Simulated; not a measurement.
# CdS (Hawleyite, F-43m): phonons and vibrational spectra, part 3 of 3

Wanted: phonon frequencies of CdS (Hawleyite, F-43m) and what follows from them.

DFT LDA, scalar-relativistic, plane waves, PAW; PAW set soft_1.

So far, highest frequency on the path or at a solved wavevector (cm⁻¹): step 7 (response at finite wavevector) 307. The relaxed cell has a = 5.757 Å (conventional setting).

## (8) Finite displacements in a supercell

Finite displacements in a 2×2×2 supercell give force constants from forces alone. They are exact at the wavevectors that the supercell holds, where they check the linear-response result.

input.yaml reads:

```yaml
crystal:
  lattice:
    - [0.0, 2.8784341488, 2.8784341488]
    - [2.8784341488, 0.0, 2.8784341488]
    - [2.8784341488, 2.8784341488, 0.0]
  atoms:
    - { symbol: Cd, position: [0.0, 0.0, 0.0] }
    - { symbol: S, position: [0.25, 0.25, 0.25] }
kpoints:
  mp_grid: { grid: [12, 12, 12] }
hamiltonian:
  xc: lda
  pseudopotentials: { kind: paw, paw: { folder: soft_1 }, xc_functional: pbe }
scf:
  occupations: { method: fixed }
output:
  eigenvalues: true
phonons:
  method: fd
  supercell: [2, 2, 2]
  temperatures: { t_max: 1000, t_step: 50 }
  qpath:
    path:
      - [[0.0, 0.0, 0.0], [-0.5, -0.5, 0.0], [-0.375, -0.375, 0.25]]
      - [[-0.375, 0.0, 0.375], [0.0, 0.0, 0.0], [0.0, 0.0, 0.5], [-0.5, -0.25, 0.25], [-0.5, -0.5, 0.0]]
    npoints: 10
  non_analytic_term:
    high_frequency_dielectric_tensor: [[6.6288, 0.0, 0.0], [0.0, 6.6288, 0.0], [0.0, 0.0, 6.6288]]
    born_effective_charges:
      - { species: Cd, tensor: [[2.1338, 0.0, 0.0], [0.0, 2.1338, 0.0], [0.0, 0.0, 2.1338]] }
      - { species: S, tensor: [[-2.1338, 0.0, 0.0], [0.0, -2.1338, 0.0], [0.0, 0.0, -2.1338]] }
    source: "zone-centre run at this cell"
```

Launch:

```bash
dft run input.yaml --threads 4 --pin off --max-ram 10240MiB --backend cpu --events-out ev --progress --plain --runs-dir out
```

Numbers of over 12 decimals in the logs are rounded to 6 here.

Log:

```text
[...]
Crystal: 16 atoms, lattice volume = 381.583 Å³
Basis set: ecut = 420 eV, 7391 PW (Γ)
Bands: 125, of which v1, the nominal top of the filled ones, is band 104 counted from 1 (103 counted from 0)
Symmetry: 192 space group operations
k-points: 16 of 216 (time reversal used)
[...]
SCF iter   1: F=—  HF=-71909.618065 eV  |F-HF|=—  |Δ(HF+E_count)|=         —  Δρ=2.46e-8  dr2=1.17e-12  ethr=1.00e-12  ⟨swp⟩=3.0  Hψ=5048  notcnv=0
[...]
SCF iter   2: F=-71909.618065 eV  HF=-71909.618065 eV  |F-HF|=0.00e0  |Δ(HF+E_count)|=    0.00e0  Δρ=8.57e-9  dr2=1.01e-13  ethr=1.00e-12  ⟨swp⟩=3.0  Hψ=4319  notcnv=0
SCF 1 converged in 2 iterations: F = -71909.618065 eV  dr2 = 1.01e-13
[...]
Symmetry: 4 space group operations
k-points: 46 of 216 (time reversal used)
[...]
SCF iter   8: F=-71909.618045 eV  HF=-71909.618045 eV  |F-HF|=0.00e0  |Δ(HF+E_count)|=  2.91e-11  Δρ=1.76e-8  dr2=1.38e-12  ethr=1.00e-12  ⟨swp⟩=6.0  Hψ=23101  notcnv=0
SCF 2 converged in 8 iterations: F = -71909.618045 eV  dr2 = 1.38e-12
[...]
SCF iter   7: F=-71909.618039 eV  HF=-71909.618039 eV  |F-HF|=1.46e-11  |Δ(HF+E_count)|=  1.46e-11  Δρ=1.96e-8  dr2=2.11e-12  ethr=1.00e-12  ⟨swp⟩=6.0  Hψ=24326  notcnv=0
SCF 3 converged in 7 iterations: F = -71909.618039 eV  dr2 = 2.11e-12
[...]
SCF converged after 2 iterations
Free energy (F): -71909.618065 eV
[...]
Internal energy: -71909.618065 eV  (E = F + TS)
E sigma→0 (E₀):  -71909.618065 eV
Fermi energy:    7.199447 eV
[...]
--- Band table (eV; the first three rows and the last of 16) ---
  k-point 0: bands = [... 100 lower, 6.3719, 7.1994, 7.1994, 7.1994, 8.1466, 10.0161, 10.0161, 10.0161, ... 17 higher]
  k-point 1: bands = [... 100 lower, 6.4222, 6.5698, 7.1368, 7.1368, 8.6806, 10.0205, 10.3338, 10.3338, ... 17 higher]
  k-point 2: bands = [... 100 lower, 6.5623, 6.5623, 6.9726, 6.9726, 9.3663, 9.9958, 10.9536, 10.9536, ... 17 higher]
  k-point 15: bands = [... 100 lower, 6.2484, 6.2484, 6.4456, 6.4456, 10.8016, 10.8016, 11.0982, 11.0982, ... 17 higher]
--- Phonons: 2 displaced members + reference (amplitude 0.0025 Å, Σ member SCF iterations 15) ---
  symmetry images taken by loose's conditions (phonons.symmetry_images: auto; settled by the asymmetry read); asymmetry of the core-correction force 3.0e-8 eV/Å at the most on a site, 3.0e-7 eV/Å summed over every site of the supercell
  ASR residual: 1.485e-4 → 0.000e0 eV/Å²; symmetrization residual: 4.449e-5 eV/Å²
  largest component of a force at the reference: 1.2e-16 eV/Å
  ASR residual per site (eV/Å²): 6.73e-5 1.48e-4
  Γ frequencies (cm⁻¹): 0.00 0.00 0.00 243.96 243.96 243.96
[...]
```

Run time: 1.8 min. Hardware: 4 threads of Arm Neoverse V1, shared host; peak memory 2.1 GiB.

This step gave:

* atoms in the supercell: 16
* sum-rule residual before enforcement: 1.48e-4 eV/Å²
* highest optical mode at the zone centre (no LO-TO term): 244.0 cm⁻¹
* lowest optical zone-centre mode: 244.0 cm⁻¹

Interpolated from a 2×2×2 supercell, rough between the solved points, with the LO-TO term (at Γ the limit along the path; where Γ stands inside the path, tables give the limit on arrival). The phonon branches at the labelled points (cm⁻¹):

| point | branch 1 | branch 2 | branch 3 | branch 4 | branch 5 | branch 6 |
| --- | --- | --- | --- | --- | --- | --- |
| Γ | 0 | 0 | 0 | 244 | 244 | 296 |
| halfway | 39 | 39 | 108 | 264 | 264 | 295 |
| X | 54 | 54 | 151 | 286 | 286 | 296 |
| halfway | 53 | 65 | 147 | 284 | 286 | 296 |
| U | 51 | 85 | 137 | 279 | 284 | 297 |
| jump to K | 51 | 85 | 137 | 279 | 284 | 297 |
| halfway | 35 | 67 | 104 | 257 | 266 | 297 |
| Γ | 0 | 0 | 0 | 244 | 244 | 296 |
| halfway | 30 | 30 | 103 | 254 | 254 | 300 |
| L | 42 | 42 | 138 | 264 | 264 | 307 |
| halfway | 50 | 79 | 131 | 272 | 275 | 301 |
| W | 65 | 86 | 133 | 280 | 287 | 296 |
| halfway | 59 | 69 | 144 | 283 | 286 | 296 |
| X | 54 | 54 | 151 | 286 | 286 | 296 |

The phonon branches as a text plot (rows in cm⁻¹):

```
    300 |********************************************************
    288 |         **********                            *********
    275 |       **       *******                    *********
    262 |    ***             *****           ********
    249 |****                    ************
    236 |
    224 |
    211 |
    198 |
    185 |
    173 |
    160 |
    147 |         *******                                    ****
    134 |        *       ***                   **************
    121 |       *           ***              **
    109 |      *               **           *
     96 |    **            **    *
     83 |                **  ***           *          *******
     70 |   *          **       * **      *          *    ** **
     58 |         *********      *                 **  ***  *****
     45 |  *   ***         *****  ***    *     ********
     32 |    **                 **  **      ***
     19 | ***                     ****  ****
      6 |**                          ****
         Γ           X  U|K            Γ         L        W     X
```

Tetrahedra on a 20×20×20 mesh, mean over bins of 5 cm-1. Interpolated from a 2×2×2 supercell, rough between the solved points. Phonon density of states against wavenumber; read off at these points:

| wavenumber (cm⁻¹) | phonon density of states (1/cm⁻¹/cell) |
| --- | --- |
| 2 | 6.0e-5 |
| 18 | 0.00292 |
| 32 | 0.0151 |
| 48 | 0.0576 |
| 52 | 0.0595 |
| 62 | 0.0259 |
| 78 | 0.0238 |
| 88 | 0.0255 |
| 102 | 0.00497 |
| 118 | 0.0117 |
| 132 | 0.0594 |
| 148 | 0.00518 |
| 162 | 0 |
| 178 | 0 |
| 192 | 0 |
| 208 | 0 |
| 222 | 0 |
| 232 | 0 |
| 248 | 0.00975 |
| 262 | 0.0512 |
| 278 | 0.0791 |
| 292 | 0.00196 |
| 298 | 0.149 |
| 308 | 0.00428 |

At Γ the two methods differ by at most 0.0 cm⁻¹.

## (9) Summary of results

```json
{"space group after relaxation (within 0.01 Å)": "F-43m", "volume per atom": "23.8 Å³", "gap on the k-mesh": "0.947 eV", "highest optical mode at the zone centre (no LO-TO term)": "244 cm⁻¹", "top of the zone-centre spectrum with the field": "297 cm⁻¹", "lowest optical zone-centre mode": "244 cm⁻¹", "mean high-frequency dielectric constant": "6.63", "mean static dielectric constant": "9.79", "largest Born charge (third of the trace)": "2.13 e", "lowest mode on the q mesh (acoustic modes at Γ apart)": "34.0 cm⁻¹", "highest frequency on the path or at a solved wavevector": "307 cm⁻¹", "zero-point energy per atom": "33.5 meV", "heat capacity at 300 K": "23.0 J/(mol atoms K)", "vibrational entropy at 300 K": "35.8 J/(mol atoms K)", "Debye temperature (second moment)": "389 K", "imaginary modes on the 4×4×4 q mesh": "none"}
```

The structure is a minimum as far as tested: no mode is imaginary at the 8 irreducible wavevectors of the 4×4×4 mesh, and the softest away from the acoustic zeros lies at 34 cm⁻¹. Without the field, the optical modes at Γ form one degenerate level at 244 cm⁻¹. The highest mode in this list at Γ, 243.9 cm⁻¹, is mostly motion of S (78 % of the kinetic energy). With the macroscopic field of the longitudinal modes the top of the zone-centre spectrum lies at 297 cm⁻¹, against 244 cm⁻¹ without it. Lattice motion raises the mean dielectric constant from 6.629 to 9.793. The strongest infrared line is at 244 cm⁻¹. On the path and the mesh, the widest gap between branches runs from 151 to 244 cm⁻¹. Finite displacements and linear response differ by 0.0 cm⁻¹ in the highest zone-centre mode. With the field response the log warns that the k mesh is coarse for the force constants too, so the frequencies may not be converged. The program warns that the interpolation holds no quadrupole term, so branches close to Γ can be off in this crystal. The PAW files were made for PBE and serve the other functionals too. These are harmonic frequencies at zero temperature: anharmonic shifts, linewidths and thermal expansion are left out.

[Logs are printed without paths, hosts, clocks, repeated set-up lines and the standing remarks that a program may print on its own settings, such as how far it seeks lower states.]

[Hosts, paths, dates, database ids (printed as entryN), source tags and the programs' standing remarks are cut or masked in the printed files.]
